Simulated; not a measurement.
# Quasiparticle gap of InSe (layers cut from the bulk crystal), part 2 of 2

Wanted: the gap of InSe (layers cut from the bulk crystal) with a many-body correction, and the time that it takes.

PBE, then G0W0 on it, plane waves, PAW. Known limits of the many-body steps: finite bands, screening cutoff and k mesh; no spin-orbit coupling in G0W0; d shells not analysed; screening cutoff under 40 eV in some runs.

So far. Step 2 (Relaxation): The program's warnings for this run: band table not solved further. Step 3 (Bands along the symmetry lines): Over mesh and path the gap is 1.622 eV, from k = (0.100, 0.100, 0.000) to k = Γ. The least direct gap found is 1.693 eV, at k = Γ. On the 6×6×1 mesh alone the same run gives 1.625 eV, so that mesh misses an edge of PBE: 1.625 − 1.622 = +0.003 eV.

In doubt: masses and optical values from hybrid runs of this build are listed as unsure (in some of the runs), which bears on the screening that GW takes from such a start.

## 4. The quasiparticle correction

G0W0 replaces the xc potential by a self-energy built once from the orbitals of the start. Levels are corrected in the window of bands that the input names, at points of the mesh.

This step: G0W0 on PBE, plane waves, PAW.

File input.yaml:

```yaml
crystal:
  lattice:
    - [4.0283608186, 0.0, 0.0]
    - [-2.0141804093, 3.4886628045, 0.0]
    - [0.0, 0.0, 34.0]
  atoms:
    - { symbol: Se, position: [0.3333333333, 0.6666666667, 0.4208345916] }
    - { symbol: In, position: [0.6666666667, 0.3333333333, 0.4589064024] }
    - { symbol: In, position: [0.6666666667, 0.3333333333, 0.5410935976] }
    - { symbol: Se, position: [0.3333333333, 0.6666666667, 0.5791654084] }
  periodic: [true, true, false]
kpoints:
  mp_grid: { grid: [6, 6, 1] }
hamiltonian:
  xc: pbe
scf:
  occupations: { method: fixed }
  convergence: { dr2_threshold: 1.0e-10 }
gw:
  n_empty_bands: 776
  ecut_chi: 80.0
  qp_bands: [v2, c2]
  qp_kpoints: band_edges
  screening: { model: contour_deformation }
```

The run is started by

```sh
dft run input.yaml --threads 3 --pin off --max-ram 92160MiB --backend cuda --events-out ev --progress --plain --runs-dir out --devices 1 --max-vram 13GiB  # rebuilt from the run's record
```

Numbers of over 12 decimals in the logs are rounded to 6 here.

Log:

```text
GPUs: using 1 of 1 available (devices: 1).
[...]
GPU FFT provider: cuFFT
GPU libraries: cuBLAS 13.8.2, cuFFT 12.4.0, cuSOLVER 12.3.4
Crystal: 4 atoms, lattice volume = 477.822 Å³
Basis set: ecut = 420 eV, 9353 PW (Γ)
Bands: 35, of which v1, the nominal top of the filled ones, is band 29 counted from 1 (28 counted from 0)
Symmetry: 12 space group operations
[...]
k-points: 7 of 36 (time reversal used)
[...]
GPU buffer pool allocated for 174960 grid points (all kernels)
[...]
SCF iter   1: F=—  HF=-22135.921318 eV  |F-HF|=—  |Δ(HF+E_count)|=         —  Δρ=1.03e-3  dr2=1.07e-2  ethr=1.77e-3  ⟨swp⟩=6.9  Hψ=996  notcnv=0  defer=28
[...]
SCF iter   9: F=-22135.920506 eV  HF=-22135.920506 eV  |F-HF|=2.84e-10  |Δ(HF+E_count)|=   4.95e-9  Δρ=1.13e-7  dr2=4.71e-11  ethr=1.00e-12  ⟨swp⟩=19.7  Hψ=1443  notcnv=0
SCF 1 converged in 9 iterations: F = -22135.920506 eV  dr2 = 4.71e-11
[...]
the band table was solved once the SCF had ended and its energy, with any forces and stress, was formed, with the checks that follow a solve (1296 applications of the Hamiltonian). They found nothing against the state; the energy, forces and stress were not computed again (output.eigenvalues in the input reference)
[...]
G₀W₀ screening: q 1/7
[... further progress lines ...]
SCF converged after 9 iterations
Free energy (F): -22135.920506 eV
[...]
Internal energy: -22135.920506 eV  (E = F + TS)
E sigma→0 (E₀):  -22135.920506 eV
Fermi energy:    -5.989695 eV
[...]
--- Band table (eV; the first three rows and the last of 7) ---
  k-point 0: bands = [... 25 lower, -6.4380, -6.3644, -6.3644, -6.0582, -4.3649, -3.1480, -0.9145 (-0.9145°), -0.9145 (-0.9145°), ... 2 higher]
  k-point 1: bands = [... 25 lower, -7.3828, -6.7430, -6.6352, -5.9897, -3.4505, -2.4826, -1.5786 (-1.5786°), -0.7128 (-0.7128°), ... 2 higher]
  k-point 2: bands = [... 25 lower, -7.6798, -7.2543, -7.0964, -6.3291, -3.4726, -3.3491, -1.4467, -1.1607, ... 2 higher]
  k-point 6: bands = [... 25 lower, -8.7162, -7.7044, -7.2465, -7.0576, -3.4140, -2.8801, -1.9427, -0.9336, ... 2 higher]
  ° read free of the cell's end (the report's vacuum.weakly_bound_levels)
--- G₀W₀: contour deformation, 7 samples at zero and on the imaginary axis and 2 off it, 36 q-points, 776 empty bands' worth ---
  eigenvalues of the whole cell's RPA ε∞ on this k-mesh (on a slab, of 1 + 4πα/V) = 1.2069, 2.7271, 2.7271; static W/v taken at q = 0 is 0.544760
  gw.qp_kpoints: band_edges: 6 of 7 stored k-points solved, in 1 pass; an edge of the gap read off the rows below is read off those points alone
    valence top: of the k-points left out ik 5 came nearest to being solved in a further pass, in band 29 (counted from 1, as in the quasiparticle table): it holds the edge there only if its correction is more favourable than any solved in that band by at least 0.709 eV; those differ by 0.076 eV
    conduction bottom: of the k-points left out ik 5 came nearest to being solved in a further pass, in band 30 (counted from 1, as in the quasiparticle table): it holds the edge there only if its correction is more favourable than any solved in that band by at least 0.962 eV; those differ by 0.359 eV
    ik  band        ε_KS         Σx   Σc(E_QP)       V_xc       Z   E_QP_lin       E_QP  E_QP is
     0    28     -6.3644   -17.9149     1.6353   -15.6139  0.7363    -7.0424    -7.0299  root
     0    29     -6.0582   -15.2784     1.2550   -13.2962  0.7417    -6.8000    -6.7854  root
     0    30     -4.3649    -9.9051    -2.8587   -13.2426  0.7723    -3.8819    -3.8861  root
     0    31     -3.1480    -8.1287    -3.4704   -12.1055  0.7773    -2.6366    -2.6416  root
     1    28     -6.6352   -17.7022     1.7171   -15.2952  0.7335    -7.3393    -7.3251  root
     1    29     -5.9897   -15.5535     1.2430   -13.5818  0.7435    -6.7328    -6.7185  root
     1    30     -3.4505   -10.6466    -3.1217   -14.3401  0.7610    -2.8713    -2.8787  root
     1    31     -2.4826    -7.4130    -3.6109   -11.4969  0.7685    -2.0034    -2.0096  root
     2    28     -7.0964   -17.4281     1.8784   -14.8244  0.7275    -7.8391    -7.8218  root
     2    29     -6.3291   -15.5853     1.2672   -13.5737  0.7426    -7.0892    -7.0735  root
     2    30     -3.4726    -7.1534    -3.2000   -10.7083  0.7753    -3.1150    -3.1178  root
     2    31     -3.3491   -10.1686    -3.3421   -14.0995  0.7629    -2.7522    -2.7604  root
     3    28     -7.2986   -17.3250     1.9504   -14.6366  0.7247    -8.0555    -8.0365  root
     3    29     -6.9117   -14.9345     1.3635   -12.7843  0.7394    -7.7183    -7.6984  root
     3    30     -3.6647    -9.8285    -3.2617   -13.6456  0.7684    -3.1027    -3.1094  root
     3    31     -3.6575    -7.8328    -3.0413   -11.2148  0.7715    -3.3142    -3.3167  root
     4    28     -7.3277   -17.0662     1.8973   -14.4342  0.7241    -8.0819    -8.0624  root
     4    29     -6.1154   -15.7862     1.2596   -13.7954  0.7433    -6.8611    -6.8465  root
     4    30     -2.9336   -11.0079    -3.4371   -15.0950  0.7527    -2.2723    -2.2836  root
     4    31     -2.6511    -7.5431    -3.3855   -11.3314  0.7657    -2.2442    -2.2484  root
     6    28     -7.2465   -16.8278     2.1537   -13.9260  0.7078    -8.0190    -7.9945  root
     6    29     -7.0576   -14.8603     1.2710   -12.7865  0.7465    -7.8797    -7.8604  root
     6    30     -3.4140    -6.9279    -3.0834   -10.3020  0.7731    -3.1215    -3.1234  root
     6    31     -2.8801   -10.3925    -3.5421   -14.5777  0.7587    -2.2265    -2.2370  root
```

Run time: 35 s. Hardware: 1 × NVIDIA H100 80GB HBM3 (shared by 6 runs) with 3 threads of AMD EPYC 7R13 (Zen 3), shared host; peak memory 2.9 GiB.

Numbers from this step:

* bands summed: 805
* plane waves in the screening matrix: 727
* q-points in the mesh: 36
* G0W0 gap over the corrected points: 2.832 eV
* k of the valence top: 0, 0.1667, 0
* k of the conduction bottom: 0, 0, 0
* starting gap on the mesh: 1.625 eV
* Z at the valence top: 0.7435
* Z at the conduction bottom: 0.7723
* least direct G0W0 gap over the corrected points: 2.899 eV

Over 6 of 7 irreducible mesh points the G0W0 gap is 2.832 eV, from k = (0.000, 0.167, 0.000) to k = Γ. The PBE gap of this run on the mesh is 1.625 eV. The two states that bound the G0W0 gap lie that far apart at the start, so the correction of the gap is 2.832 − 1.625 = +1.207 eV.

Labels follow the order of the start: v1 is the top filled band, c1 the lowest empty one; levels that stay degenerate share a row, the window can cut a multiplet, doubted levels are not marked in this list, bands outside the window were not corrected, and the list may be a part of the corrected levels. The levels before and after the correction (eV, zero at the valence-band top of each column):

```tsv
	conduction bottom	valence top
Kohn-Sham	1.62	0.00
G0W0	2.83	0.00
```

```tsv
	level	occupation	energy (eV)
Kohn-Sham	Γ v2	2	-0.375
Kohn-Sham	Γ v1	2	-0.069
Kohn-Sham	Γ c1	0	1.625
Kohn-Sham	Γ c2	0	2.842
Kohn-Sham	(0 0.167 0) v2	2	-0.646
Kohn-Sham	(0 0.167 0) v1	2	0.000
Kohn-Sham	(0 0.167 0) c1	0	2.539
Kohn-Sham	(0 0.167 0) c2	0	3.507
G0W0	Γ v2	2	-0.311
G0W0	Γ v1	2	-0.067
G0W0	Γ c1	0	2.832
G0W0	Γ c2	0	4.077
G0W0	(0 0.167 0) v2	2	-0.607
G0W0	(0 0.167 0) v1	2	0.000
G0W0	(0 0.167 0) c1	0	3.840
G0W0	(0 0.167 0) c2	0	4.709
```

The parts of the quasiparticle energy for the two states that bound the G0W0 gap, in eV on the run's own scale (QP = start + Σx + Σc − Vxc, with Σc at the quasiparticle energy):

```tsv
edge	k	band	start	Σx	Σc	Vxc	Z	QP
valence top	(0.000, 0.167, 0.000)	29	−5.990	−15.553	1.243	−13.582	0.744	−6.718
conduction bottom	Γ	30	−4.365	−9.905	−2.859	−13.243	0.772	−3.886
```

## 5. Spin-orbit coupling

This run has two-component orbitals with spin-orbit coupling.

This step: DFT, PBE with spin-orbit coupling, plane waves, PAW.

input.yaml, the sections that differ from step 4:

```yaml
kpoints:
  mp_grid: { grid: [6, 6, 1] }
  band_path:
    path:
      - [0, 0, 0]
      - [0.5, 0, 0]
      - [0.3333333333333, 0.3333333333333, 0]
      - [0, 0, 0]
    npoints: 10
scf:
  occupations: { method: fixed }
  n_extra_bands: 10
magnetization:
  noncollinear: true
  spin_orbit: true
output:
  eigenvalues: true
  forces: true
  stress: true
# crystal, hamiltonian: as in step 4
# gw: removed
```

Log:

```text
[...]
GPUs: using 1 of 1 available (devices: 1).
[...]
non-collinear run that drives no moment, with spin-orbit: no starting moment large enough to seed its density (crystal.atoms[].spin), no starting occupations that ask for one, no magnetisation constraint and no magnetic field, so the semilocal B_xc is pinned to zero
[...]
GPU FFT provider: cuFFT
GPU libraries: cuBLAS 13.8.2, cuFFT 12.4.0, cuSOLVER 12.3.4
Crystal: 4 atoms, lattice volume = 477.822 Å³
Basis set: ecut = 420 eV, 9353 PW (Γ), exchange–correlation on 54×54×480 points (8 copies of the dense FFT grid, shifted against one another)
Bands: 68, of which v1, the nominal top of the filled ones, is band 58 counted from 1 (57 counted from 0)
Symmetry: 12 space group operations + 12 with time reversal
[...]
k-points: 7 of 36 (time reversal used)
Projection manifold: j_resolved (fully-relativistic pseudo-atomic orbitals)
[...]
GPU buffer pool allocated for 174960 grid points (all kernels)
[...]
SCF iter   1: F=—  HF=-22140.564489 eV  |F-HF|=—  |Δ(HF+E_count)|=         —  Δρ=1.49e-2  dr2=2.02e0  dr2_m=0.00e0 (ungated)  ethr=3.10e-3  |M|=0.00e0 ∫|m|=0.00e0 μB  |m|>n=0.0e0 m-floor=0.0e0 τ_xc=0.0e0  β_m=0.30  ⟨swp⟩=7.6  Hψ=2357  notcnv=0  defer=42
[...]
spin=Noncollinear: Resta preconditioning applied to the charge; magnetization (m_x, m_y, m_z) channels mix plain (no charge-response kernel on spin).
SCF iter   2: F=—  HF=-22140.138031 eV  |F-HF|=—  |Δ(HF+E_count)|=   4.26e-1  Δρ=8.71e-3  dr2=4.23e-1  dr2_m=0.00e0 (ungated)  ethr=3.10e-3  |M|=0.00e0 ∫|m|=0.00e0 μB  |m|>n=0.0e0 m-floor=0.0e0 τ_xc=0.0e0  β_m=0.39  ⟨swp⟩=2.7  Hψ=612  notcnv=0  defer=42
[...]
SCF iter   9: F=-22140.094293 eV  HF=-22140.094293 eV  |F-HF|=3.14e-9  |Δ(HF+E_count)|=   5.21e-9  Δρ=1.88e-6  dr2=1.30e-8  dr2_m=0.00e0 (ungated)  ethr=1.72e-10  |M|=0.00e0 ∫|m|=0.00e0 μB  |m|>n=0.0e0 m-floor=0.0e0 τ_xc=0.0e0  ⟨swp⟩=24.0  Hψ=3457  notcnv=0
SCF 1 converged in 9 iterations: F = -22140.094293 eV  dr2 = 1.30e-8
[...]
SCF converged after 9 iterations
Magnetization: |M| = 0.0000 μB,  M = (+0.0000, +0.0000, +0.0000) μB
Absolute magnetization: 0.0000 μB (∫|m|)
  site 0: m = (+0.0000, +0.0000, +0.0000) μB, |m| = 0.0000 μB  (R = 1.10 Å)
  site 1: m = (+0.0000, +0.0000, +0.0000) μB, |m| = 0.0000 μB  (R = 1.10 Å)
  site 2: m = (+0.0000, +0.0000, +0.0000) μB, |m| = 0.0000 μB  (R = 1.10 Å)
  site 3: m = (+0.0000, +0.0000, +0.0000) μB, |m| = 0.0000 μB  (R = 1.10 Å)
Free energy (F): -22140.094293 eV
[...]
Internal energy: -22140.094293 eV  (E = F + TS)
E sigma→0 (E₀):  -22140.094293 eV
Fermi energy:    -5.963052 eV
[...]
--- Forces (eV/Å), atoms counted from 1 ---
  atom   1  Se     0.00000000     0.00000000    -0.06981667
  atom   2  In     0.00000000    -0.00000000    -0.05500733
  atom   3  In     0.00000000    -0.00000000     0.05500733
  atom   4  Se     0.00000000     0.00000000     0.06981667
  max |Σ_I F_I| component: 1.62e-17 eV/Å
--- 2D stress c σ (N/m, compression-positive) ---
        1.077867       0.000000       0.000000
        0.000000       1.077867       0.000000
        0.000000       0.000000       0.000000
  P = ½ c Tr σ = 1.0779 N/m
--- Band table (eV; the first three rows and the last of 7) ---
  k-point 0: bands = [... 54 lower, -6.2195, -6.2195, -5.9907, -5.9907, -4.3566, -4.3566, -3.1553, -3.1553, ... 6 higher]
  k-point 1: bands = [... 54 lower, -6.6424, -6.6424, -5.9631, -5.9631, -3.4425, -3.4425, -2.4929, -2.4929, ... 6 higher]
  k-point 2: bands = [... 54 lower, -7.1093, -7.1093, -6.3110, -6.3110, -3.4750, -3.4750, -3.3385, -3.3385, ... 6 higher]
  k-point 6: bands = [... 54 lower, -7.2767, -7.2203, -7.1003, -7.0068, -3.4193, -3.3955, -2.9460, -2.8090, ... 6 higher]
  ° read free of the cell's end (the report's vacuum.weakly_bound_levels)
```

It took 11 s on 1 × NVIDIA H100 80GB HBM3 (shared by 6 runs) with 3 threads; peak memory 1.8 GiB; 12 s of CPU time.

Numbers from this step:

```
filled bands                    : 58
gap                             : 1.599 eV
valence top at                  : k = (0.067, 0.067, 0.000)
conduction bottom at            : Γ
least direct gap                : 1.634 eV
cell height                     : 34 Å
thickness between outer atoms   : 5.383 Å
ionisation potential (top face) : 5.955 eV
electron affinity (top face)    : 4.357 eV
```

Over mesh and path the gap is 1.599 eV, from k = (0.067, 0.067, 0.000) to k = Γ. The least direct gap found is 1.634 eV, at k = Γ. On the 6×6×1 mesh alone the same run gives 1.606 eV, so that mesh misses an edge of PBE+SOC: 1.606 − 1.599 = +0.007 eV. PBE+SOC against PBE: 1.599 − 1.622 = −0.023 eV. Mesh, set of files and cutoff are the same, but the valence top lies at another k point, so this need not be the shift of one pair of states.

## 6. Side by side

Each gap is the least one over the points named; times are wall times on shared hosts, not benchmarks. A G0W0 time includes the run's own self-consistent start. Rows marked * are further runs, not shown as steps, whose inputs differ from the G0W0 step on the same start in the columns given; solver thresholds can differ too.

```tsv
level	mesh	files, cutoff	bands summed, screening	points	gap (eV)	valence top	conduction bottom	least direct gap (eV)	time
PBE	6×6×1	soft_2 PAW, 420 eV	-	mesh and path	1.622	(0.100, 0.100, 0.000)	Γ	1.693	12 s
PBE+SOC	6×6×1	soft_2 PAW, 420 eV	-	mesh and path	1.599	(0.067, 0.067, 0.000)	Γ	1.634	11 s
G0W0@PBE*	6×6×1	soft_2 PAW, 420 eV	156, 24 eV	6 of 7 irreducible mesh points	2.835	(0.000, 0.167, 0.000)	Γ	2.939	15 s
G0W0@PBE*	6×6×1	soft_2 PAW, 420 eV	389, 48 eV	6 of 7 irreducible mesh points	2.818	(0.000, 0.167, 0.000)	Γ	2.898	31 s
G0W0@PBE	6×6×1	soft_2 PAW, 420 eV	805, 80 eV	6 of 7 irreducible mesh points	2.832	(0.000, 0.167, 0.000)	Γ	2.899	35 s
G0W0@PBE*	6×6×1	soft_2 PAW, 420 eV	1455, 120 eV	6 of 7 irreducible mesh points	2.826	(0.000, 0.167, 0.000)	Γ	2.888	2 min
G0W0@PBE*	9×9×1	soft_2 PAW, 420 eV	389, 48 eV	10 of 12 irreducible mesh points	2.874	(0.111, 0.111, 0.000)	Γ	2.960	90 s
G0W0@PBE*	3×3×1	soft_2 PAW, 420 eV	389, 48 eV	2 of 3 irreducible mesh points	2.290	Γ	Γ	2.290	17 s
```

## 7. Outcome

```
PBE gap over mesh and path                       : 1.622 eV, from k = (0.100, 0.100, 0.000) to k = Γ
G0W0@PBE gap over 6 of 7 irreducible mesh points : 2.832 eV, from k = (0.000, 0.167, 0.000) to k = Γ
PBE+SOC gap over mesh and path                   : 1.599 eV
GW settings                                      : 6×6×1 mesh, 776 empty bands, screening to 80 eV
known limits                                     : finite bands, screening cutoff and k mesh; no spin-orbit coupling in G0W0; d shells not analysed; screening cutoff under 40 eV in some runs
```

In words: Over 6 of 7 irreducible mesh points the G0W0 gap is 2.832 eV, from k = (0.000, 0.167, 0.000) to k = Γ. The PBE gap of this run on the mesh is 1.625 eV. The two states that bound the G0W0 gap lie that far apart at the start, so the correction of the gap is 2.832 − 1.625 = +1.207 eV. The valence state moves by −6.718 − (−5.990) = −0.728 eV and the conduction state by −3.886 − (−4.365) = +0.479 eV, on the run's own scale; with 156 bands the edge states move by −0.229 and +0.981 eV, so the split between the edges depends on the bands and cutoff. Over mesh and path, PBE puts the valence top at k = (0.100, 0.100, 0.000), where no G0W0 correction was computed. The G0W0 gap over the whole zone is therefore not known from this run; at its settings it can only be equal to or under the 2.832 eV found, and no correction is carried over from another point. For the start itself the gap is 1.622 eV over mesh and path and 1.625 eV on the mesh of the G0W0 run. From 156 bands and 24 eV to 1455 bands and 120 eV the gap moves by 2.826 − 2.835 = −0.009 eV (rung by rung 2.835, 2.818, 2.832, 2.826 eV); bands and screening cutoff rise together, so their parts are not told apart. The gap turns back along the series (2.835, 2.818, 2.832, 2.826 eV), so no line is drawn and the limit is not known. With the 9×9×1 mesh in place of the 6×6×1 mesh and all else as in the G0W0@PBE row with 389 bands, the gap differs by 2.874 − 2.818 = +0.056 eV, and that of the start by 1.628 − 1.625 = +0.003 eV; an edge lies at another k point, so this need not be the shift of one pair of states. With the 3×3×1 mesh in place of the 6×6×1 mesh and all else as in the G0W0@PBE row with 389 bands, the gap differs by 2.290 − 2.818 = −0.528 eV, and that of the start by 1.686 − 1.625 = +0.061 eV; an edge lies at another k point, so this need not be the shift of one pair of states. G0W0 on other starts in this series, not shown as steps and not all at these settings: 3.312 eV on HSE06 (6×6×1, soft_2 PAW, 389 bands, 48 eV). PBE+SOC against PBE: 1.599 − 1.622 = −0.023 eV. Mesh, set of files and cutoff are the same, but the valence top lies at another k point, so this need not be the shift of one pair of states. What spin-orbit coupling does to the G0W0 levels was not computed, so no sum with the G0W0 gap is formed. The G0W0 runs are scalar-relativistic. One-shot GW is known to converge slowly in bands for compounds with shallow d shells. The cell holds In; the filling of the d shell and its place against the gap were not analysed here. G0W0 is shown with one set of atomic data (soft_2 PAW), so the error from the files is not known here. A screening cutoff under 40 eV is crude: G0W0@PBE with 156 bands at 24 eV.

[Paths, hosts, dates, memory and timing lines, banners, echoed tables and standing remarks are left out of the program output.]

[Logs are printed without paths, hosts, clocks, repeated set-up lines and the standing remarks that a program may print on its own settings, such as how far it seeks lower states.]

[Runs of the session that timed out or met a known fault of the program may be left out.]

[Cells called generated may have been cut or substituted from an entry of the Crystallography Open Database or the Materials Project.]

[Hosts, paths, dates, database ids (printed as entryN), source tags and the programs' standing remarks are cut or masked in the printed files.]
